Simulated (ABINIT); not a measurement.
SnS2 (P6_3mc), treated twice.

```
Sn S
1.0
     3.67585    0.00000    0.00000
    -1.83792    3.18338    0.00000
     0.00000    0.00000   12.33895
Sn S
2 4
Cartesian
  0.0000 2.1223 7.7118
  1.8379 1.0611 1.5424
  1.8379 1.0611 9.1728
  0.0000 2.1223 3.0034
  0.0000 0.0000 0.0813
  0.0000 0.0000 6.2508
```

The cell and positions are those that the Materials Project relaxed with its own functionals (PBE, PBE+U or r2SCAN), kept fixed. This is not the form that SnS2 usually takes at ambient conditions.

The first (ABINIT, G0W0 on LDA, norm-conserving files, 3×3×1 mesh, 232 bands, screening to 106.1 eV, Godby-Needs plasmon pole) moved the gap on the mesh from 1.80 eV to 2.94 eV.

What gap does the second give (ABINIT, evGW0 on LDA, norm-conserving files, 3×3×1 mesh, 232 bands, screening to 106.1 eV, Godby-Needs plasmon pole, carried to self-consistency)?

3.09 eV, that is +0.15 eV from the first. Updating the levels in G widens the gap a little.

A denser mesh or path gives a starting gap of 1.23 eV: the GW mesh misses a band edge, so its gaps are not the fundamental one.

The 3×3×1 mesh is coarse for this cell, which bears on the long-range parts of exchange and screening.

Wall times in the study that this comes from, which may hold more runs than are used here (ABINIT, LDA, SnS2, 6 atoms, cutoff 38 Ha), on shared hosts:

| run | k-mesh | bands | screening cutoff | frequencies | hardware | runs | wall time |
| --- | --- | --- | --- | --- | --- | --- | --- |
| SCF | 6×6×2 | – | – | – | 4 MPI ranks of Arm Neoverse V1 | 1 | 79 s |
| states at fixed density | 3×3×1 | 254 | – | – | 3 MPI ranks of Arm Neoverse V1 | 1 | 2.5 min |
| screening | 3×3×1 | 232 | 3.9 Ha | plasmon pole | 4 MPI ranks of Arm Neoverse V1 | 1 | 78 s |
| G0W0 self-energy | 3×3×1 | 232 | 3.9 Ha | plasmon pole | 4 MPI ranks of Arm Neoverse V1 | 1 | 20 s |
| evGW0 self-energy, one cycle | 3×3×1 | 232 | 3.9 Ha | plasmon pole | 4 MPI ranks of Arm Neoverse V1 | 4 | 96 s each |

Each time is that of one step. Some steps read the files of earlier runs, which need not all be listed here.

[Paths, hosts, dates, memory and timing lines, banners, echoed tables and standing remarks are left out of the program output.]

[Logs are printed without paths, hosts, clocks, repeated set-up lines and the standing remarks that a program may print on its own settings, such as how far it seeks lower states.]

[Runs of the session that timed out or met a known fault of the program may be left out.]

[Hosts, paths, dates, database ids (printed as entryN), source tags and the programs' standing remarks are cut or masked in the printed files.]

[G0W0 gaps are taken among the corrected bands and points alone; a level outside them can change the order at an edge.]

[Where the unnamed code stands beside ABINIT at settings called matched, ABINIT's density can come from a denser mesh and the files from another edition; pairs whose starting gaps differed by over 0.03 eV were left out, so agreement reads better than it is.]
